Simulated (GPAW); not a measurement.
# FeBiO3: what the settings do to the optical spectrum

How far do the settings move the optical read-outs of FeBiO3?

Calculated with GPAW 26.7.0; DFT, PBE, plane-wave PAW (GPAW data sets), scalar-relativistic, RPA, optical limit.

Report form: the programs' logs are mostly left out.

## Step 1: Starting point

Symmetry: R-3m, No. 166, trigonal system. Conventional cell: a = 5.569 Å, b = 5.569 Å, c = 6.893 Å, α = 90.00°, β = 90.00°, γ = 120.00°. Nearest to Bi lie 12 O at 2.78 to 2.80 Å. Nearest to Fe lie 6 O at 1.98 Å. Nearest to O lie 2 Fe at 1.98 Å and 4 Bi at 2.78 to 2.80 Å. Farther neighbours and most contacts between anions are not listed.

Structure file:

```cif
data_structure
_symmetry_space_group_name_H-M 'R-3m:H'
_symmetry_Int_Tables_number 166
_cell_length_a 5.5694
_cell_length_b 5.5694
_cell_length_c 6.8927
_cell_angle_alpha 90.000
_cell_angle_beta 90.000
_cell_angle_gamma 120.000
_cell_volume 185.16
loop_
_atom_site_label
_atom_site_type_symbol
_atom_site_symmetry_multiplicity
_atom_site_Wyckoff_symbol
_atom_site_fract_x
_atom_site_fract_y
_atom_site_fract_z
_atom_site_occupancy
Bi1 Bi 3 a 0.00000 0.00000 0.00000 1
Fe1 Fe 3 b 0.33333 0.66667 0.16667 1
O1 O 9 e 0.16667 0.33333 0.33333 1
```

## Step 2: Ground state

The self-consistent density comes first; it also tells whether there is a gap, which decides the occupations and the need for a Drude term.

This step: DFT, PBE, plane-wave PAW (GPAW data sets), scalar-relativistic, ground state (GPAW 26.7.0).

The input, gs.py:

```python
from ase import Atoms
from ase.dft.bandgap import bandgap
from gpaw import GPAW, PW, FermiDirac

atoms = Atoms(['Bi', 'Fe', 'O', 'O', 'O'],
              cell=[[2.78471440, 1.60775561, 2.29756211],
                    [-2.78471440, 1.60775561, 2.29756211],
                    [0.00000000, -3.21551121, 2.29756211]],
              scaled_positions=[[0.00000000, 0.00000000, 0.00000000],
                                [0.50000000, 0.50000000, 0.50000000],
                                [0.50000000, 0.50000000, 0.00000000],
                                [0.50000000, 0.00000000, 0.50000000],
                                [0.00000000, 0.50000000, 0.50000000]],
              pbc=[True, True, True])
atoms.set_initial_magnetic_moments([0.0, 3.0, 0.0, 0.0, 0.0])
atoms.calc = GPAW(mode=PW(400), xc='PBE', kpts={'size': (6, 6, 6), 'gamma': True},
                  occupations=FermiDirac(0.05), maxiter=150, txt='gs.txt')
print('energy (eV)', atoms.get_potential_energy())
print('Fermi level (eV)', atoms.calc.get_fermi_level())
print('valence electrons', atoms.calc.get_number_of_electrons())
print('gap (eV)', bandgap(atoms.calc, output=None)[0])
print('direct gap (eV)', bandgap(atoms.calc, direct=True, output=None)[0])
print('moments', atoms.get_magnetic_moments().round(3).tolist())
atoms.calc.write('gs.gpw')
```

The run is started by

```bash
$ OMP_NUM_THREADS=1 python gs.py
```

The job ended after 82 s (1 thread of Arm Neoverse V2, shared host; peak memory 0.24 GiB).

This step gave:

```
energy       : -28.74 eV
Fermi energy : 8.428 eV
electrons    : 41
site moments : 0.005, 3.065, 0.072, 0.072, 0.072 μB
```

There are states at the Fermi level within the smearing, so the occupations stay smeared and the carriers get a Drude term.

## Step 3: Bands for the response

The response needs many more empty bands than the density does.

This step: DFT, PBE, plane-wave PAW (GPAW data sets), scalar-relativistic, bands at fixed density (GPAW 26.7.0).

The input, nscf.py:

```python
from ase.dft.bandgap import bandgap
from gpaw import GPAW, FermiDirac

calc = GPAW('gs.gpw').fixed_density(kpts={'size': (8, 8, 8), 'gamma': True}, nbands=56, convergence={'bands': 50},
                                    occupations=FermiDirac(0.05), txt='nscf.txt')
print('gap (eV)', bandgap(calc, output=None)[0])
print('direct gap (eV)', bandgap(calc, direct=True, output=None)[0])
calc.write('full.gpw', mode='all')
```

The run is started by

```bash
$ OMP_NUM_THREADS=1 python nscf.py
```

Wall time 6.2 min (1 thread); peak memory 0.53 GiB.

## Step 4: Dielectric function, RPA

Transitions between filled and empty bands, summed over the zone, give the optical response, so mesh, band count and broadening shape it.

The induced potential is part of this response.

This step: DFT, PBE, plane-wave PAW (GPAW data sets), scalar-relativistic, RPA, optical limit (GPAW 26.7.0).

The input, df.py:

```python
from gpaw.response.df import DielectricFunction

df = DielectricFunction('full.gpw', frequencies={'type': 'nonlinear', 'domega0': 0.03, 'omega2': 8},
                        ecut=80,
                        eta=0.1,
                        nbands=50,
                        rate=0.05,
                        txt='df.txt')
for direction in ['x', 'z']:
    df.get_dielectric_function(xc='RPA', direction=direction, filename=f'df_{direction}.csv')
```

The run is started by

```bash
$ OMP_NUM_THREADS=1 python df.py
```

Elapsed: 75 s, on 1 thread; peak memory 0.5 GiB.

Read-outs, printed or worked out from the files:

| Property | Result |
| --- | --- |
| centre of weight of the strongest loss peak in the window | 9.441 eV |

Sum at mesh points, not converged in k. The Im ε by photon energy; read off at these points:

| photon energy (eV) | E ∥ x | E ∥ z |
| --- | --- | --- |
| 0.50 | 36.4 | 36.4 |
| 1.00 | 11.7 | 11.1 |
| 1.50 | 5.36 | 5.30 |
| 2.00 | 2.87 | 2.91 |
| 2.50 | 9.69 | 9.54 |
| 3.00 | 10.6 | 10.6 |
| 3.22 | 12.1 | 12.3 |
| 3.50 | 9.65 | 9.76 |
| 4.00 | 10.1 | 10.1 |
| 4.50 | 6.98 | 7.08 |
| 5.00 | 8.12 | 7.85 |
| 5.50 | 7.11 | 7.12 |
| 6.00 | 7.28 | 7.18 |
| 6.50 | 4.48 | 4.34 |
| 7.00 | 3.50 | 3.45 |
| 7.50 | 2.61 | 2.58 |
| 8.00 | 1.37 | 1.33 |
| 8.50 | 0.960 | 0.925 |
| 9.00 | 0.783 | 0.751 |
| 9.50 | 0.558 | 0.564 |
| 10.00 | 0.536 | 0.529 |
| 10.50 | 0.729 | 0.714 |
| 11.00 | 1.26 | 1.29 |
| 11.50 | 1.74 | 1.79 |
| 12.00 | 1.67 | 1.79 |
| 12.50 | 2.17 | 2.26 |
| 13.00 | 1.84 | 1.87 |
| 13.50 | 1.72 | 1.73 |
| 14.00 | 1.83 | 1.80 |
| 14.50 | 1.99 | 2.00 |

The Im ε (E ∥ x) has a distinct peak at 3.22 eV. 

## Step 5: Another setting tried

In this try the input is made faulty on purpose, to show what that does.

Changes to df.py since step 4:

```diff
@@ -5,6 +5,6 @@
                         eta=0.1,
-                        nbands=50,
+                        nbands=22,
                         rate=0.05,
                         txt='df.txt')
-for direction in ['x', 'z']:
+for direction in ['x']:
     df.get_dielectric_function(xc='RPA', direction=direction, filename=f'df_{direction}.csv')
```

The run is started by

```bash
$ OMP_NUM_THREADS=1 python df.py
```

Wall time 27 s (1 thread); peak memory 0.48 GiB.

The run finished. A setting was moved off its sound value on purpose, so it serves as a test and not as the result.

The fault put into the input: too few bands in the response.

The cure is to go back to the base run's input.

The centre of weight of the strongest loss peak goes from 9.44 to 8.26 eV, at about the same cost with the bands' step included (this step alone took 27 s, against 75 s).

The runs together. Table of Im ε by photon energy; read off at these points:

| photon energy (eV) | sound run | this run |
| --- | --- | --- |
| 0.50 | 36.4 | 29.1 |
| 1.00 | 11.7 | 5.96 |
| 1.50 | 5.36 | 1.47 |
| 2.00 | 2.87 | 1.04 |
| 2.50 | 9.69 | 3.57 |
| 2.86 | 12.1 | 6.79 |
| 3.00 | 10.6 | 5.31 |
| 3.22 | 12.1 | 5.16 |
| 3.50 | 9.65 | 4.05 |
| 4.00 | 10.1 | 3.58 |
| 4.50 | 6.98 | 2.25 |
| 5.00 | 8.12 | 1.47 |
| 5.50 | 7.11 | 1.06 |
| 6.00 | 7.28 | 0.715 |
| 6.50 | 4.48 | 0.732 |
| 7.00 | 3.50 | 0.367 |
| 7.50 | 2.61 | 0.232 |
| 8.00 | 1.37 | 0.0719 |
| 8.50 | 0.960 | 0.0584 |
| 9.00 | 0.783 | 0.0400 |
| 9.50 | 0.558 | 0.0248 |
| 10.00 | 0.536 | 0.0189 |
| 10.50 | 0.729 | 0.0160 |
| 11.00 | 1.26 | 0.0234 |
| 11.50 | 1.74 | 0.102 |
| 12.00 | 1.67 | 0.179 |
| 12.50 | 2.17 | 0.213 |
| 13.00 | 1.84 | 0.104 |
| 13.50 | 1.72 | 0.0569 |
| 14.00 | 1.83 | 0.0394 |
| 14.50 | 1.99 | 0.00875 |

## Step 6: Local-field cutoff, 15 eV

The size of the dielectric matrix is changed.

The input, df.py:

```python
from gpaw.response.df import DielectricFunction

df = DielectricFunction('full.gpw', frequencies={'type': 'nonlinear', 'domega0': 0.03, 'omega2': 8},
                        ecut=15,
                        eta=0.1,
                        nbands=50,
                        rate=0.05,
                        txt='df.txt')
for direction in ['z']:
    df.get_dielectric_function(xc='RPA', direction=direction, filename=f'df_{direction}.csv')
```

The run is started by

```bash
$ OMP_NUM_THREADS=1 python df.py
```

Wall time 64 s (1 thread); peak memory 0.33 GiB.

This step gave:

- centre of weight of the main loss peak, E along z: 9.292 eV

The local-field cutoff is low, so local fields may not be converged.

The runs together. The Im ε by photon energy; read off at these points:

```
photon energy (eV)  base run  local-field cutoff, 15 eV
              0.50      36.4                       36.4
              1.00      11.1                       11.1
              1.50      5.30                       5.30
              2.00      2.91                       2.98
              2.50      9.54                       10.0
              3.00      10.6                       11.1
              3.22      12.3                       12.9
              3.50      9.76                       10.2
              4.00      10.1                       10.5
              4.50      7.08                       7.29
              5.00      7.85                       8.28
              5.50      7.12                       7.49
              6.00      7.18                       7.30
              6.50      4.34                       4.37
              7.00      3.45                       3.43
              7.50      2.58                       2.58
              8.00      1.33                       1.33
              8.50     0.925                      0.941
              9.00     0.751                      0.769
              9.50     0.564                      0.576
             10.00     0.529                      0.549
             10.50     0.714                      0.777
             11.00      1.29                       1.42
             11.50      1.79                       2.04
             12.00      1.79                       2.13
             12.50      2.26                       2.56
             13.00      1.87                       2.08
             13.50      1.73                       2.15
             14.00      1.80                       2.54
             14.50      2.00                       3.44
```

## Step 7: Broadening, 0.3 eV

Only the lines' width or shape changes, not the transitions.

The input, df.py:

```python
from gpaw.response.df import DielectricFunction

df = DielectricFunction('full.gpw', frequencies={'type': 'nonlinear', 'domega0': 0.03, 'omega2': 8},
                        ecut=80,
                        eta=0.3,
                        nbands=50,
                        rate=0.05,
                        txt='df.txt')
for direction in ['x']:
    df.get_dielectric_function(xc='RPA', direction=direction, filename=f'df_{direction}.csv')
```

The run is started by

```bash
$ OMP_NUM_THREADS=1 python df.py
```

It took 72 s on 1 thread; peak memory 0.5 GiB.

Read-outs, printed or worked out from the files:

- centre of weight of the strongest loss peak in the window: 9.397 eV

The runs together. The Im ε by photon energy; read off at these points:

```csv
photon energy (eV),base run,"broadening, 0.3 eV"
0.50,36.4,31.9
1.00,11.7,11.7
1.50,5.36,5.70
2.00,2.87,4.67
2.50,9.69,7.85
3.00,10.6,9.84
3.18,11.9,9.97
3.22,12.1,9.96
3.50,9.65,9.55
4.00,10.1,9.11
4.50,6.98,7.35
5.00,8.12,7.13
5.50,7.11,6.88
6.00,7.28,6.43
6.50,4.48,4.76
7.00,3.50,3.49
7.50,2.61,2.54
8.00,1.37,1.69
8.50,0.960,1.19
9.00,0.783,0.959
9.50,0.558,0.772
10.00,0.536,0.725
10.50,0.729,0.904
11.00,1.26,1.29
11.50,1.74,1.63
12.00,1.67,1.76
12.50,2.17,2.00
13.00,1.84,1.82
13.50,1.72,1.72
14.00,1.83,1.84
14.50,1.99,2.03
```

The centre of weight of the strongest loss peak goes from 9.44 to 9.40 eV, at about the same cost with the bands' step included (this step alone took 72 s, against 75 s). The two runs hold different numbers of directions, so their times don't compare closely.

## Step 8: Coarser mesh, 6×6×6

A change of the response mesh tests the sum over the zone.

This step: DFT, PBE, plane-wave PAW (GPAW data sets), scalar-relativistic, bands at fixed density (GPAW 26.7.0).

Changes to nscf.py since step 3:

```diff
@@ -3,3 +3,3 @@
 
-calc = GPAW('gs.gpw').fixed_density(kpts={'size': (8, 8, 8), 'gamma': True}, nbands=56, convergence={'bands': 50},
+calc = GPAW('gs.gpw').fixed_density(kpts={'size': (6, 6, 6), 'gamma': True}, nbands=56, convergence={'bands': 50},
                                     occupations=FermiDirac(0.05), txt='nscf.txt')
```

The run is started by

```bash
$ OMP_NUM_THREADS=1 python nscf.py
```

Elapsed: 3 min, on 1 thread; peak memory 0.33 GiB.

## Step 9: Dielectric function on the coarser mesh, 6×6×6

This step: DFT, PBE, plane-wave PAW (GPAW data sets), scalar-relativistic, RPA, optical limit (GPAW 26.7.0).

Changes to df.py since step 7:

```diff
@@ -4,3 +4,3 @@
                         ecut=80,
-                        eta=0.3,
+                        eta=0.1,
                         nbands=50,
```

The run is started by

```bash
$ OMP_NUM_THREADS=1 python df.py
```

It took 33 s on 1 thread; peak memory 0.48 GiB.

Numbers from this step:

| Quantity | Value |
| --- | --- |
| centre of weight of the strongest loss peak in the window | 9.440 eV |

The sum runs over mesh points 0.26 Å⁻¹ apart with no interpolation, so peaks are partly noise of the mesh, and the Drude plasma energy, a sum over the Fermi surface, isn't converged.

The Im ε has structure finer than the step of the table below, so its rows give means over 0.5 eV, whole bins alone (the curve runs from 0.305 to 15.0 eV). Peaks (eV: height): base run 3.22: 12.1; dielectric function on the coarser mesh, 6×6×6 0.98: 17.4, 3.30: 14.5, 5.03: 9.93.

The runs together. Im ε against photon energy; means over each step:

```csv
photon energy (eV),base run,"dielectric function on the coarser mesh, 6×6×6"
1.0,12.7,13.4
1.5,4.91,5.78
2.0,3.45,3.34
2.5,8.42,7.94
3.0,11.3,11.2
3.5,10.4,12.3
4.0,10.0,9.15
4.5,7.20,6.49
5.0,7.40,8.48
5.5,7.24,7.26
6.0,7.06,6.06
6.5,4.87,5.40
7.0,3.40,3.46
7.5,2.41,2.24
8.0,1.45,1.44
8.5,0.959,0.978
9.0,0.789,0.741
9.5,0.576,0.627
10.0,0.517,0.518
10.5,0.741,0.820
11.0,1.26,1.12
11.5,1.70,1.53
12.0,1.76,2.16
12.5,2.17,2.29
13.0,1.82,1.62
13.5,1.66,1.55
14.0,1.82,1.86
14.5,1.98,1.98
```

The centre of weight of the strongest loss peak stays at 9.44 eV, in 47 % of the base run's time with the bands' step included (this step alone took 33 s, against 75 s). The two runs hold different numbers of directions, so their times don't compare closely.

## Step 10: Runs side by side

Missteps, static runs and runs along another axis are left out of this table.

Times include the step that made the bands; memory is that of the last step alone.

Times are for 1 thread of Arm Neoverse V2, shared host. The runs compared:

```
no.                                             run  centre of weight of the strongest loss peak in the window (eV)     time  memory (GiB)
  1                        dielectric function, RPA                                                           9.441  7.5 min           0.5
  2                              broadening, 0.3 eV                                                           9.397  7.4 min           0.5
  3  dielectric function on the coarser mesh, 6×6×6                                                           9.440  3.5 min          0.48
```

## Step 11: Summary of results

| Property | Result |
| --- | --- |
| centre of weight of the strongest loss peak in the window, first axis | 9.44 eV |

What this shows: The centre of weight of the loss peak changes by under 1 % in “broadening, 0.3 eV” and “dielectric function on the coarser mesh, 6×6×6”. The carriers' damping of 0.05 eV is typed, not computed; it shapes the response at the lowest energies. Spin-orbit coupling is left out although heavy atoms are present. The magnetic state comes from one start and need not be the lowest. In this version of GPAW the matrix elements of the optical limit are incomplete, which can lower ε − 1 by up to a tenth where first-row anions or d states rule, and shift it by more in d metals. GPAW's carrier term has the form −ωp²/(ω + i·rate)², which damps like twice the rate and fails at low energy, so the curves leave the lowest energies out. In the base run the sum runs over mesh points 0.20 Å⁻¹ apart with no interpolation, so peaks are partly noise of the mesh, and the Drude plasma energy, a sum over the Fermi surface, isn't converged.

[Machine, clock and banner lines and Python warnings are left out of the logs.]

[Logs are printed without paths, hosts, clocks, repeated set-up lines and the standing remarks that a program may print on its own settings, such as how far it seeks lower states.]

[Hosts, paths, dates, database ids (printed as entryN), source tags and the programs' standing remarks are cut or masked in the printed files.]
